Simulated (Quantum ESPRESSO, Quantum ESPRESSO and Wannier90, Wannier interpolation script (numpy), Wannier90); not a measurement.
**Mo: Hall response at cheaper and tighter settings**

Cheaper and tighter settings are run for Mo. Which results move, and what do they cost?

Main program and level: Quantum ESPRESSO and Wannier90; PBE, plane waves, spinors with spin–orbit coupling; Wannier interpolation.

**1. The structure**

It takes space group Im-3m (No. 229, cubic). Conventional cell: a = 3.147 Å, b = 3.147 Å, c = 3.147 Å, α = 90.00°, β = 90.00°, γ = 90.00°. Nearest to Mo lie 8 Mo at 2.73 Å.

The cell is taken from the Crystallography Open Database. 

**2. SCF on spinors, Quantum ESPRESSO**

Without spin–orbit coupling the spin Hall conductivity of a non-magnetic crystal vanishes, so the run uses two-component states. It also sets the energy scale for the windows of the Wannier step.

Contents of scf.in:

```
&control
  calculation = 'scf', prefix = 'w', outdir = './tmp', pseudo_dir = './pseudo'
/
&system
  ibrav = 0, nat = 1, ntyp = 1
  ecutwfc = 60
  occupations = 'smearing', smearing = 'fd', degauss = 0.003675
  nbnd = 29
  noncolin = .true., lspinorb = .true.
/
&electrons
  conv_thr = 1e-09, mixing_beta = 0.4, mixing_mode = 'plain', electron_maxstep = 100
/
CELL_PARAMETERS angstrom
 -1.57341500 1.57341500 1.57341500
 1.57341500 -1.57341500 1.57341500
 1.57341500 1.57341500 -1.57341500
ATOMIC_SPECIES
 Mo 1.0 Mo.upf
ATOMIC_POSITIONS crystal
 Mo 0.00000000 0.00000000 0.00000000
K_POINTS automatic
 8 8 8 0 0 0
```

Started as:

```
$ OMP_NUM_THREADS=1 mpirun -n 4 pw.x -nk 4 -in scf.in > scf.out
```

What it wrote:

```text
[excerpt: banner, timings and solver notes left out]
Program PWSCF v.7.5 starts
     bravais-lattice index     =            0
     lattice parameter (alat)  =       5.1499  a.u.
     unit-cell volume          =     105.1445 (a.u.)^3
     number of atoms/cell      =            1
     number of atomic types    =            1
     number of electrons       =        14.00
     number of Kohn-Sham states=           29
[...]
Called by electrons:
     Called by c_bands:
     Called by *egterg:
     Called by h_psi:
                                        0.00s GPU  (     302 calls)
     General routines
     Parallel routines
=------------------------------------------------------------------------------=
   JOB DONE.
=------------------------------------------------------------------------------=
=------------------------------------------------------------------------------=
   JOB DONE.
=------------------------------------------------------------------------------=
[key lines of the parts left out:]
!    total energy              =    -140.54000771 Ry
the Fermi energy is    21.3464 ev
convergence has been achieved in   9 iterations
```

Elapsed: 10 s, on 4 MPI ranks of Intel Xeon at 2.50GHz (Skylake/Cascade Lake), shared host; 39 s of CPU time.

Numbers from this step:

```yaml
fermi_energy: 21.35 eV
```

The run, held to time reversal, converged; its Fermi energy lies at 21.35 eV on this program's zero.

**3. States on the Wannier mesh**

This interface needs every point of a uniform mesh, without symmetry, and many empty states for the outer window.

Contents of nscf.in:

```
&control
  calculation = 'nscf', prefix = 'w', outdir = './tmp', pseudo_dir = './pseudo', verbosity = 'low'
/
&system
  ibrav = 0, nat = 1, ntyp = 1
  ecutwfc = 60
  occupations = 'smearing', smearing = 'fd', degauss = 0.003675
  nbnd = 46
  noncolin = .true., lspinorb = .true.
  nosym = .true., noinv = .true.
/
&electrons
  conv_thr = 1e-09, mixing_beta = 0.4, mixing_mode = 'plain', electron_maxstep = 100, diago_full_acc = .true.
/
CELL_PARAMETERS angstrom
 -1.57341500 1.57341500 1.57341500
 1.57341500 -1.57341500 1.57341500
 1.57341500 1.57341500 -1.57341500
ATOMIC_SPECIES
 Mo 1.0 Mo.upf
ATOMIC_POSITIONS crystal
 Mo 0.00000000 0.00000000 0.00000000
K_POINTS crystal
125
 0.0000000000 0.0000000000 0.0000000000 0.00800000
 0.0000000000 0.0000000000 0.2000000000 0.00800000
 0.0000000000 0.0000000000 0.4000000000 0.00800000
 ... (the rest of the uniform mesh)
```

Started as:

```
$ OMP_NUM_THREADS=1 mpirun -n 4 pw.x -nk 4 -in nscf.in > nscf.out
```

What it wrote:

```text
[excerpt: banner, timings and solver notes left out]
[banner, memory and clock lines left out]
     bravais-lattice index     =            0
     lattice parameter (alat)  =       5.1499  a.u.
     unit-cell volume          =     105.1445 (a.u.)^3
     number of atoms/cell      =            1
     number of atomic types    =            1
     number of electrons       =        14.00
     number of Kohn-Sham states=           46
     kinetic-energy cutoff     =      60.0000  Ry
     charge density cutoff     =     240.0000  Ry
[...]
Dense  grid:     6603 G-vectors     FFT dimensions: (  25,  25,  25)
     The potential is recalculated from file :
     ./tmp/w.save/charge-density
     Starting wfcs are   20 randomized atomic wfcs +   26 random wfcs
     Band Structure Calculation
     End of band structure calculation
     Number of k-points >= 100: set verbosity='high' to print the bands.
     the Fermi energy is    21.6184 ev
     (compare with:    21.3464 eV, computed in scf)
     XML data file, pseudopotentials, collected wavefunctions
                                        0.00s GPU  (    1170 calls)
                                        0.00s GPU  (    1170 calls)
```

It took 44 s on 4 MPI ranks; 2.9 min of CPU time.

**4. The interface to Wannier90**

Overlaps between neighbouring points give spreads and the position operator; the spin matrices serve the spin current.

Contents of pw2wan.in:

```
&inputpp
  outdir = './tmp', prefix = 'w', seedname = 'w'
  write_mmn = .true., write_amn = .true., write_spn = .true., spn_formatted = .true.
/
```

Started as:

```
$ OMP_NUM_THREADS=1 mpirun -n 4 pw2wannier90.x -in pw2wan.in > pw2wannier90.out
```

What it wrote:

```text
[excerpt: banner, timings and solver notes left out]
[banner, memory and clock lines left out]
     Reading nscf_save data
     ./tmp/w.save/
     IMPORTANT: XC functional enforced from input :
     Exchange-correlation= PBE
                           (   1   4   3   4   0   0   0)
     Any further DFT definition will be discarded
     Please, verify this is what you really want
     Reading collected, re-writing distributed wavefunctions
      Spin CASE ( non-collinear )
  Wannier mode is: standalone
  -----------------
  *** Reading nnkp
  -----------------
[...]
0.000000    0.000000    0.000000  1  1  1    1.000000
[... cut ...]
  *** Compute  A projections
  Number of local k points =      125
  AMN calculated
  ---------------
  *** Compute  M
  ---------------
  Number of local k points =      125
  MMN calculated
  ------------------
  *** Compute  Spin
  ------------------
  Number of local k points =      125
  SPIN calculated
  *** Orbital terms are not computed
  *** SHC terms are not computed
  ----------------
  *** Write bands
  ----------------
  *** Plot info is not printed
  *** Parity info is not printed
  ------------
  *** Stop pp
  ------------
     Internal routines:
     Internal routines:
```

The job ended after 24 s (4 MPI ranks).

**5. Wannier90**

The subspace is chosen for smoothness across the zone with the frozen states kept; with no localisation steps the functions are the projections of the trial orbitals on that subspace.

Contents of w.win:

```
num_wann = 18
num_bands = 38
exclude_bands = 1-8
dis_win_max = 63.37
dis_froz_max = 23.35
dis_num_iter = 100
dis_conv_tol = 1e-7
dis_mix_ratio = 0.8
num_iter = 0
conv_tol = 1e-6
conv_window = 4
num_print_cycles = 50
guiding_centres = true
spinors = true
spn_formatted = true
write_u_matrices = true
begin projections
f=0.000000,0.000000,0.000000:s;p;d
end projections
begin unit_cell_cart
ang
 -1.57341500 1.57341500 1.57341500
 1.57341500 -1.57341500 1.57341500
 1.57341500 1.57341500 -1.57341500
end unit_cell_cart
begin atoms_frac
Mo 0.00000000 0.00000000 0.00000000
end atoms_frac
mp_grid = 5 5 5
begin kpoints
 0.0000000000 0.0000000000 0.0000000000
 0.0000000000 0.0000000000 0.2000000000
 0.0000000000 0.0000000000 0.4000000000
 ... (the rest of the uniform mesh)
end kpoints
```

Started as:

```
$ OMP_NUM_THREADS=1 mpirun -n 4 wannier90.x w > wannier90.out
```

What it wrote:

```text
[excerpt: banners, tables of k-points and intermediate centres left out]
                                    SYSTEM
                                    ------
                              Lattice Vectors (Ang)
                    a_1    -1.573415   1.573415   1.573415
                    a_2     1.573415  -1.573415   1.573415
                    a_3     1.573415   1.573415  -1.573415
                   Unit Cell Volume:      15.58080  (Ang^3)
                        Reciprocal-Space Vectors (Ang^-1)
                    b_1    -0.000000   1.996671   1.996671
[...]
 All done: wannier90 exiting
```

Hardware: 4 MPI ranks.

This step gave:

| Item | Value |
| --- | --- |
| gauge-invariant spread | 15.62 Å² |
| diagonal spread | 1.98e-4 Å² |
| off-diagonal spread | 10.57 Å² |
| total spread | 26.19 Å² |

Interpolated by postw90 (geninterp) along a path through the zone, the model misses the run's bands near the Fermi energy by 49 meV r.m.s. (179 meV at most).

**6. Interpolation on dense meshes**

Now the model is summed over the zone. Several meshes show the convergence; the finer ones use the symmetry of the state to skip equivalent points.

A script takes Wannier90's subspace and gauge as they are, with no iterations of its own, and reads the exact spin matrices. Pairs of states closer than 0.02 eV are damped in the spin and orbital sums (the key broadening serves the optics alone). Meshes are rounded to multiples of the Wannier mesh, and the results are averaged over the point group, which imposes its zeros and equalities. The key l_leaves_out drops the listed p shells from the orbital operator. 

Contents of berry.in:

```
seed = w
model = wannier90
reduce_mesh = true
fermi_energy = 21.34637
temperature = 300
threads = 4
electrons = 6
meshes = 45 45 45  95 95 95  140 140 140
outer_window = 14.03 63.37
frozen_window = 14.03 23.35
l_leaves_out = 2  # p shells of the metals
broadening = 0.1
```

Started as:

```
$ python berry.py berry.in
```

What it wrote:

```text
Wannier interpolation of Berry-phase quantities

 bands 38, functions 18, k-points 125 (5 5 5), neighbours 12
 states in the outer window: 34 to 36; frozen: 4 to 12
 subspace: Omega_I = 15.6195 A^2 [...]; least singular value of the projections 5.21e-02; [...]; share on the trial orbitals 0.9742
 total spread 26.1947 A^2
   n      centre (A)                     spread (A^2)
   1    0.0000    0.0000    0.0000     2.0721
   2    0.0000    0.0000    0.0000     2.0721
   3    0.0000    0.0000    0.0000     2.1010
   4    0.0000    0.0000    0.0000     2.1010
   5    0.0000    0.0000    0.0000     2.1010
   6    0.0000    0.0000    0.0000     2.1010
[...]
sums are averaged over 96 operations of the point group (48 with time reversal)
 Fermi level of the model for 6 electrons at 300 K: 21.5198 eV (+173 meV from the typed one)
 model ready after 9 s

 anomalous Hall conductivity at the Fermi level (S/cm)
   mesh            T = 0: yz          zx          xy    |  T: yz          zx          xy       seconds   points summed
   45   45   45          0.0         0.0         0.0  |         0.0         0.0         0.0      42.9     91125
   95   95   95          0.0         0.0         0.0  |         0.0         0.0         0.0      12.5     27500
  140  140  140          0.0         0.0         0.0  |         0.0         0.0         0.0      31.4     78000
 mesh 45 45 45: spin Hall z:xy x:yz y:zx    -252.4    -252.4    -252.4; orbital    4593.4    4593.4    4593.4; Nernst   0.000   0.000   0.000
 mesh 95 95 95: spin Hall z:xy x:yz y:zx    -251.0    -251.0    -251.0; orbital    4595.8    4595.8    4595.8; Nernst   0.000   0.000   0.000
 mesh 140 140 140: spin Hall z:xy x:yz y:zx    -251.3    -251.3    -251.3; orbital    4595.8    4595.8    4595.8; Nernst   0.000   0.000   0.000
 largest part removed by the averaging on the shifted mesh 45 45 45 (noise of model and mesh): ahc 0, shc 3, ohc 29

 at the Fermi level, T = 300 K: states below 6.000, density of states 0.599 /eV a cell
[...]
plasma energies xx yy zz (eV):    9.038    9.038    9.038
[...]
spin Hall conductivity ((hbar/e) S/cm); rows current, columns field
   x         0.0        0.0        0.0
             0.0        0.0     -251.3
             0.0      251.3        0.0
   y         0.0        0.0      251.3
             0.0        0.0        0.0
          -251.3        0.0        0.0
   z         0.0     -251.3        0.0
           251.3        0.0        0.0
             0.0        0.0        0.0
 orbital (atom-centred) Hall conductivity ((hbar/e) S/cm); rows current, columns field
   x         0.0        0.0        0.0
             0.0        0.0     4595.8
             0.0    -4595.8        0.0
   y         0.0        0.0    -4595.8
             0.0        0.0        0.0
          4595.8        0.0        0.0
   z         0.0     4595.8        0.0
         -4595.8        0.0        0.0
             0.0        0.0        0.0
[...]
done after 96 s
```

The job ended after 97 s (4 threads; peak memory 0.22 GiB).

Counting electrons on the dense mesh moves the Fermi energy by +173 meV from the typed one; the mesh and smearing of the self-consistent run and the miss of the model all enter. All sums of the script use the moved value.

The model follows the run's bands within 1.5 eV of the Fermi energy to 49 meV r.m.s. and 179 meV at worst, inside the 50 and 400 meV that were set as limits.

On the meshes from coarse to fine the spin Hall component z:xy at 300 K reads -252, -251 and -251 (hbar/e) S/cm. The last step changes it by under 1 %, so at the Fermi energy the sum has settled for this model.

T = 300 K, mesh [140, 140, 140]. Table of spin Hall conductivity, z:xy = x:yz = y:zx by shift of the Fermi energy, zero at the neutral filling:

| shift of the Fermi energy (eV) | spin Hall conductivity, z:xy = x:yz = y:zx ((hbar/e) S/cm) |
| --- | --- |
| -1.50 | -347 |
| -1.35 | -340 |
| -1.20 | -398 |
| -1.05 | -407 |
| -0.95 | -382 |
| -0.80 | -353 |
| -0.65 | -330 |
| -0.50 | -302 |
| -0.35 | -280 |
| -0.20 | -265 |
| -0.05 | -254 |
| 0.00 | -251 |
| 0.05 | -248 |
| 0.20 | -235 |
| 0.35 | -221 |
| 0.50 | -211 |
| 0.65 | -204 |
| 0.80 | -197 |
| 0.95 | -187 |
| 1.05 | -173 |
| 1.20 | -156 |
| 1.35 | 78.1 |
| 1.50 | 95.5 |

**7. SCF on spinors, Quantum ESPRESSO**

The chain is run anew with the cutoff, the self-consistent mesh, the Wannier mesh and the top of the frozen window raised together, so their effects aren't told apart.

Changes to scf.in since step 2:

```diff
@@ -5,3 +5,3 @@
   ibrav = 0, nat = 1, ntyp = 1
-  ecutwfc = 60
+  ecutwfc = 68
   occupations = 'smearing', smearing = 'fd', degauss = 0.003675
@@ -22,2 +22,2 @@
 K_POINTS automatic
- 8 8 8 0 0 0
+ 9 9 9 0 0 0
```

Started as:

```
$ OMP_NUM_THREADS=1 mpirun -n 4 pw.x -nk 4 -in scf.in > scf.out
```

What it wrote:

```text
[excerpt: banner, timings and solver notes left out]
[banner, memory and clock lines left out]
     bravais-lattice index     =            0
     lattice parameter (alat)  =       5.1499  a.u.
     unit-cell volume          =     105.1445 (a.u.)^3
     number of atoms/cell      =            1
     number of atomic types    =            1
     number of electrons       =        14.00
     number of Kohn-Sham states=           29
[...]
The total energy is F=E-TS. E is the sum of the following terms:
     one-electron contribution =     -17.64193328 Ry
     hartree contribution      =      17.68026407 Ry
     xc contribution           =     -20.63711897 Ry
     ewald contribution        =    -119.94822844 Ry
     convergence has been achieved in   8 iterations
     XML data file, charge density, pseudopotentials, collected wavefunctions
                                        0.00s GPU  (     295 calls)
                                        0.00s GPU  (     295 calls)
[key lines of the parts left out:]
!    total energy              =    -140.54741425 Ry
the Fermi energy is    21.4331 ev
```

Wall time 18 s (4 MPI ranks); 71 s of CPU time.

Read from the output:

* Fermi energy: 21.43 eV

The run, held to time reversal, converged; its Fermi energy lies at 21.43 eV on this program's zero.

Against the run before, the free energy moves by -101 meV an atom.

**8. Wannier90**

Wannier90 is run for this member, with no localisation steps.

Changes to w.win since step 5:

```diff
@@ -3,4 +3,4 @@
 exclude_bands = 1-8
-dis_win_max = 63.37
-dis_froz_max = 23.35
+dis_win_max = 62.33
+dis_froz_max = 24.43
 dis_num_iter = 100
@@ -28,7 +28,7 @@
 end atoms_frac
-mp_grid = 5 5 5
+mp_grid = 6 6 6
 begin kpoints
  0.0000000000 0.0000000000 0.0000000000
- 0.0000000000 0.0000000000 0.2000000000
- 0.0000000000 0.0000000000 0.4000000000
+ 0.0000000000 0.0000000000 0.1666666667
+ 0.0000000000 0.0000000000 0.3333333333
  ... (the rest of the uniform mesh)
```

Started as:

```
$ OMP_NUM_THREADS=1 mpirun -n 4 wannier90.x w > wannier90.out
```

What it wrote:

```text
[excerpt: banners, tables of k-points and intermediate centres left out]
                                    SYSTEM
                                    ------
                              Lattice Vectors (Ang)
                    a_1    -1.573415   1.573415   1.573415
                    a_2     1.573415  -1.573415   1.573415
                    a_3     1.573415   1.573415  -1.573415
                   Unit Cell Volume:      15.58080  (Ang^3)
                        Reciprocal-Space Vectors (Ang^-1)
                    b_1    -0.000000   1.996671   1.996671
[...]
 All done: wannier90 exiting
```

Numbers from this step:

| Property | Result |
| --- | --- |
| gauge-invariant spread | 16.47 Å² |
| diagonal spread | 2.89e-4 Å² |
| off-diagonal spread | 11.32 Å² |
| total spread | 27.79 Å² |

Interpolated by postw90 (geninterp) along a path through the zone, the model misses the run's bands near the Fermi energy by 9.4 meV r.m.s. (43 meV at most).

(Continued in part 2 of 2.)

[Logs and program files are shortened in this print: banners, set-up blocks, solver, clock and traceback lines can be left out without a mark of their own.]

[Logs are printed without paths, hosts, clocks, repeated set-up lines and the standing remarks that a program may print on its own settings, such as how far it seeks lower states.]

[Hosts, paths, dates, database ids (printed as entryN), source tags and the programs' standing remarks are cut or masked in the printed files.]

[Where a cell is said to come from a database of computed structures, the database is the Materials Project.]

[Lattice constants of own cells that a recipe calls measured were typed without a cited source.]
